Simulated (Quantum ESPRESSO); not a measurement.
# TiBe2: parallel and opposed starts

Does TiBe2 prefer parallel or opposed moments, or none?

Method: PBEsol; plane waves with GBRV 1.5 PBEsol potentials, no spin-orbit coupling, in Quantum ESPRESSO 7.5.

## 1. The starting structure

The structure is cubic, space group Fd-3m (No. 227). Conventional cell: a = 6.438 Å, b = 6.438 Å, c = 6.438 Å, α = 90.00°, β = 90.00°, γ = 90.00°. Nearest to Ti lie 12 Be at 2.67 Å and 4 Ti at 2.79 Å. Be has 6 Be at 2.28 Å and 6 Ti at 2.67 Å nearest. Farther neighbours are not listed.

The cell comes from Materials Project 2023-11-01, a database of computed structures, and need not be the stable phase.

## 2. Run 1 (ferro ++)

The signs are those of the starting moments on the seeded atoms, the atoms that are given a moment.

ASE passes magmoms on as starting_magnetization. pw.x reads values of 1 or more as Bohr magnetons; where all are smaller, it reads them as fractions of the valence charge.

pw.py reads:

```python
from ase import Atoms
from ase.calculators.espresso import Espresso, EspressoProfile

atoms = Atoms(['Ti', 'Ti', 'Be', 'Be', 'Be', 'Be'],
    cell=[[0.0, 3.21885953, 3.21885953],
         [3.21885953, 0.0, 3.21885953],
         [3.21885953, 3.21885953, 0.0]],
    scaled_positions=[[0.25, 0.25, 0.25],
         [0.0, 0.0, 0.0],
         [0.625, 0.125, 0.625],
         [0.625, 0.625, 0.125],
         [0.125, 0.625, 0.625],
         [0.625, 0.625, 0.625]],
    pbc=True,
    magmoms=[1.0, 1.0, 0.0, 0.0, 0.0, 0.0])
input_data = {
    'control': {'calculation': 'scf', 'prefix': 'pwscf', 'outdir': './tmp', 'disk_io': 'nowf'},
    'system': {'ecutwfc': 40.0, 'ecutrho': 280.0, 'nbnd': 46, 'occupations': 'smearing', 'smearing': 'fd', 'degauss': 0.00734986, 'nspin': 2},
    'electrons': {'conv_thr': 1.2e-08, 'electron_maxstep': 150, 'mixing_beta': 0.3},
}
atoms.calc = Espresso(
    profile=EspressoProfile(command='mpirun -n 2 pw.x -nk 2', pseudo_dir='pseudo'),
    pseudopotentials={'Ti': 'ti_pbesol_v1.4.uspp.F.UPF', 'Be': 'be_pbesol_v1.4.uspp.F.UPF'},
    input_data=input_data,
    kpts=(8, 8, 8),
    koffset=(0, 0, 0))
atoms.get_potential_energy()
energy = atoms.calc.results['free_energy']
print(f'free energy: {energy:.6f} eV')
print('site moments (muB):', atoms.get_magnetic_moments().round(3))
```

espresso.pwi reads:

```
&CONTROL
   calculation      = 'scf'
   outdir           = './tmp'
   prefix           = 'pwscf'
   disk_io          = 'nowf'
   pseudo_dir       = 'pseudo'
/
&SYSTEM
   nbnd             = 46
   ecutwfc          = 40.0
   ecutrho          = 280.0
   occupations      = 'smearing'
   degauss          = 0.00734986
   smearing         = 'fd'
   nspin            = 2
   starting_magnetization(1) = 1.0
   starting_magnetization(2) = 0.0
   ntyp             = 2
   nat              = 6
   ibrav            = 0
/
&ELECTRONS
   electron_maxstep = 150
   conv_thr         = 1.2e-08
   mixing_beta      = 0.3
/
&IONS
/
&CELL
/
&FCP
/
&RISM
/
ATOMIC_SPECIES
Ti  47.867 ti_pbesol_v1.4.uspp.F.UPF
Be  9.0121831 be_pbesol_v1.4.uspp.F.UPF

K_POINTS automatic
8 8 8  0 0 0

CELL_PARAMETERS angstrom
0.00000000000000 3.21885953000000 3.21885953000000
3.21885953000000 0.00000000000000 3.21885953000000
3.21885953000000 3.21885953000000 0.00000000000000

ATOMIC_POSITIONS angstrom
Ti  1.6094297650 1.6094297650 1.6094297650  
Ti  0.0000000000 0.0000000000 0.0000000000  
Be  2.4141446475 4.0235744125 2.4141446475  
Be  2.4141446475 2.4141446475 4.0235744125  
Be  4.0235744125 2.4141446475 2.4141446475  
Be  4.0235744125 4.0235744125 4.0235744125
```

The run is started by

```
OMP_NUM_THREADS=1 python3 pw.py > pw.log
```

The log of the run:

```text
free energy: -4772.523573 eV
site moments (muB): [0.683 0.683 0.014 0.014 0.014 0.014]

--- espresso.pwo ---
Program PWSCF v.7.5 starts

Warning: card &CELL ignored
Warning: card &FCP ignored
Warning: card &RISM ignored

     Message from routine setup:
     using ibrav=0 with symmetry is DISCOURAGED, use correct ibrav instead

     K-points division:     npool     =       2
     Subspace diagonalization in iterative solution of the eigenvalue problem:

     G-vector sticks info
     --------------------
     sticks:   dense  smooth     PW     G-vecs:    dense   smooth      PW
     Sum        1417     817    253                35629    15353    2637

     Using Slab Decomposition

     bravais-lattice index     =            0
     lattice parameter (alat)  =       8.6023  a.u.
     unit-cell volume          =     450.1245 (a.u.)^3
     number of atoms/cell      =            6
     number of atomic types    =            2
     number of electrons       =        40.00
     number of Kohn-Sham states=           46
     kinetic-energy cutoff     =      40.0000  Ry
     charge density cutoff     =     280.0000  Ry
     scf convergence threshold =      1.2E-08
     mixing beta               =       0.3000
     number of iterations used =            8  plain     mixing
     Exchange-correlation= SLA  PW   PSX  PSC
                           (   1   4  10   8   0   0   0)

     celldm(1)=   8.602326  celldm(2)=   0.000000  celldm(3)=   0.000000
     celldm(4)=   0.000000  celldm(5)=   0.000000  celldm(6)=   0.000000

     crystal axes: (cart. coord. in units of alat)
               a(1) = (   0.000000   0.707107   0.707107 )
               a(2) = (   0.707107   0.000000   0.707107 )
               a(3) = (   0.707107   0.707107   0.000000 )

     reciprocal axes: (cart. coord. in units 2 pi/alat)
               b(1) = ( -0.707107  0.707107  0.707107 )
               b(2) = (  0.707107 -0.707107  0.707107 )
               b(3) = (  0.707107  0.707107 -0.707107 )

     PseudoPot. # 1 for Ti read from file:
     ti_pbesol_v1.4.uspp.F.UPF
     Pseudo is Ultrasoft + core correction, Zval = 12.0
     Generated by new atomic code, or converted to UPF format
     Using radial grid of  851 points,  6 beta functions with:
                l(1) =   0
                l(2) =   0
                l(3) =   1
                l(4) =   1
                l(5) =   2
                l(6) =   2
     Q(r) pseudized with  6 coefficients,  rinner =    1.000   1.000   1.000
                                                       1.000   1.000

     PseudoPot. # 2 for Be read from file:
     be_pbesol_v1.4.uspp.F.UPF
     Pseudo is Ultrasoft, Zval =  4.0
     Generated by new atomic code, or converted to UPF format
     Using radial grid of  769 points,  6 beta functions with:
                l(1) =   0
                l(2) =   0
                l(3) =   0
                l(4) =   1
                l(5) =   1
                l(6) =   2
     Q(r) pseudized with 10 coefficients,  rinner =    1.000   1.000   1.000
                                                       1.000   1.000

     atomic species   valence    mass     pseudopotential
     Ti               12.00    47.86700     Ti( 1.00)
     Be                4.00     9.01218     Be( 1.00)

     Starting magnetic structure
     atomic species   magnetization
     Ti              0.083
     Be              0.000

     48 Sym. Ops., with inversion, found (24 have fractional translation)

   Cartesian axes

     site n.     atom                  positions (alat units)
         1        Ti     tau(   1) = (   0.3535534   0.3535534   0.3535534  )
         2        Ti     tau(   2) = (   0.0000000   0.0000000   0.0000000  )
         3        Be     tau(   3) = (   0.5303301   0.8838835   0.5303301  )
         4        Be     tau(   4) = (   0.5303301   0.5303301   0.8838835  )
         5        Be     tau(   5) = (   0.8838835   0.5303301   0.5303301  )
         6        Be     tau(   6) = (   0.8838835   0.8838835   0.8838835  )

     number of k points=    29  Fermi-Dirac smearing, width (Ry)=  0.0073
                       cart. coord. in units 2pi/alat
        k(    1) = (   0.0000000   0.0000000   0.0000000), wk =   0.0019531
        k(    2) = (   0.0883883   0.0883883  -0.0883883), wk =   0.0156250
        k(    3) = (   0.1767767   0.1767767  -0.1767767), wk =   0.0156250
        k(    4) = (   0.2651650   0.2651650  -0.2651650), wk =   0.0156250
        k(    5) = (  -0.3535534  -0.3535534   0.3535534), wk =   0.0078125
        [... 24 further k-points ...]

     Dense  grid:    35629 G-vectors     FFT dimensions: (  48,  48,  48)

     Smooth grid:    15353 G-vectors     FFT dimensions: (  36,  36,  36)

     Check: negative core charge=   -0.000005
     Generating pointlists ...
     new r_m :   0.2418 (alat units)  2.0805 (a.u.) for type    1
     new r_m :   0.2062 (alat units)  1.7742 (a.u.) for type    2

     Initial potential from superposition of free atoms

     starting charge      37.9993, renormalised to      40.0000

     negative rho (up, down):  9.637E-04 8.133E-04
     Starting wfcs are   40 randomized atomic wfcs +    6 random wfcs

     Self-consistent Calculation

     iteration #  1     ecut=    40.00 Ry     beta= 0.30
     Davidson diagonalization with overlap
     ethr =  1.00E-02,  avg # of iterations =  4.9

     negative rho (up, down):  9.026E-04 8.672E-04

     total energy              =    -350.70601706 Ry
     estimated scf accuracy    <       0.55162609 Ry

     total magnetization       =     1.22 Bohr mag/cell
     absolute magnetization    =     1.22 Bohr mag/cell

     iteration #  2     ecut=    40.00 Ry     beta= 0.30
     Davidson diagonalization with overlap
     ethr =  1.38E-03,  avg # of iterations =  1.5

     negative rho (up, down):  7.918E-04 8.540E-04

     total energy              =    -350.76819500 Ry
     estimated scf accuracy    <       0.15751030 Ry

     total magnetization       =     1.63 Bohr mag/cell
     absolute magnetization    =     1.64 Bohr mag/cell

     iteration #  3     ecut=    40.00 Ry     beta= 0.30
     Davidson diagonalization with overlap
     ethr =  3.94E-04,  avg # of iterations =  1.6

     negative rho (up, down):  6.069E-04 8.696E-04

     total energy              =    -350.76708362 Ry
     estimated scf accuracy    <       0.04007204 Ry

     total magnetization       =     1.53 Bohr mag/cell
     absolute magnetization    =     1.54 Bohr mag/cell

     [... further iterations left out ...]

     iteration #  9     ecut=    40.00 Ry     beta= 0.30
     Davidson diagonalization with overlap
     ethr =  1.26E-07,  avg # of iterations =  2.0

     negative rho (up, down):  4.482E-04 8.979E-04

     total energy              =    -350.77401853 Ry
     estimated scf accuracy    <       0.00007405 Ry

     total magnetization       =     1.98 Bohr mag/cell
     absolute magnetization    =     2.00 Bohr mag/cell

     iteration # 10     ecut=    40.00 Ry     beta= 0.30
     Davidson diagonalization with overlap
     ethr =  1.26E-07,  avg # of iterations =  1.8

     negative rho (up, down):  4.470E-04 8.969E-04

     total energy              =    -350.77404033 Ry
     estimated scf accuracy    <       0.00001431 Ry

     total magnetization       =     2.01 Bohr mag/cell
     absolute magnetization    =     2.02 Bohr mag/cell

     iteration # 11     ecut=    40.00 Ry     beta= 0.30
     Davidson diagonalization with overlap
     ethr =  3.58E-08,  avg # of iterations =  1.2

     negative rho (up, down):  4.469E-04 8.971E-04

     total energy              =    -350.77404339 Ry
     estimated scf accuracy    <       0.00000008 Ry

     total magnetization       =     2.00 Bohr mag/cell
     absolute magnetization    =     2.02 Bohr mag/cell

     iteration # 12     ecut=    40.00 Ry     beta= 0.30
     Davidson diagonalization with overlap
     ethr =  1.96E-10,  avg # of iterations =  1.9

     negative rho (up, down):  4.467E-04 8.971E-04

     Magnetic moment per site  (integrated on atomic sphere of radius R)
     atom   1 (R=0.242)  charge= 10.1604  magn=  0.6830
     atom   2 (R=0.242)  charge= 10.1604  magn=  0.6830
     atom   3 (R=0.206)  charge=  3.0952  magn=  0.0144
     atom   4 (R=0.206)  charge=  3.0952  magn=  0.0144
     atom   5 (R=0.206)  charge=  3.0952  magn=  0.0144
     atom   6 (R=0.206)  charge=  3.0952  magn=  0.0144

     End of self-consistent calculation

     [... lines left out ...]
     the Fermi energy is    10.2956 ev

!    total energy              =    -350.77404346 Ry
     estimated scf accuracy    <          6.4E-09 Ry
     smearing contrib. (-TS)   =      -0.00925248 Ry
     internal energy E=F+TS    =    -350.76479099 Ry

     The total energy is F=E-TS. E is the sum of the following terms:
     one-electron contribution =    -152.68388689 Ry
     hartree contribution      =      71.01141016 Ry
     xc contribution           =     -55.61302082 Ry
     ewald contribution        =    -213.47929344 Ry

     total magnetization       =     2.00 Bohr mag/cell
     absolute magnetization    =     2.02 Bohr mag/cell

     convergence has been achieved in  12 iterations

=------------------------------------------------------------------------------=
   JOB DONE.
=------------------------------------------------------------------------------=
```

Run time: 53 s. Hardware: 2 MPI ranks of Arm Neoverse V2, shared host; peak memory 0.37 GiB.

Spin moment in the atom's sphere by atom:

```tsv
atom	spin moment in the atom's sphere (μB)
Ti1	0.683
Ti2	0.683
Be3	0.014
Be4	0.014
Be5	0.014
Be6	0.014
```

This step gave:

| Property | Result |
| --- | --- |
| smearing term TS | 0.1259 eV |
| magnetization | 1.999 μB |
| absolute magnetization | 2.017 μB |
| final state | ferromagnetic |

(Continued in part 2 of 2.)

[Logs and program files are shortened in this print: banners, set-up blocks, solver, clock and traceback lines can be left out without a mark of their own.]

[Logs are printed without paths, hosts, clocks, repeated set-up lines and the standing remarks that a program may print on its own settings, such as how far it seeks lower states.]

[Hosts, paths, dates, database ids (printed as entryN), source tags and the programs' standing remarks are cut or masked in the printed files.]

[Where a cell is said to come from a database of computed structures, the database is the Materials Project.]
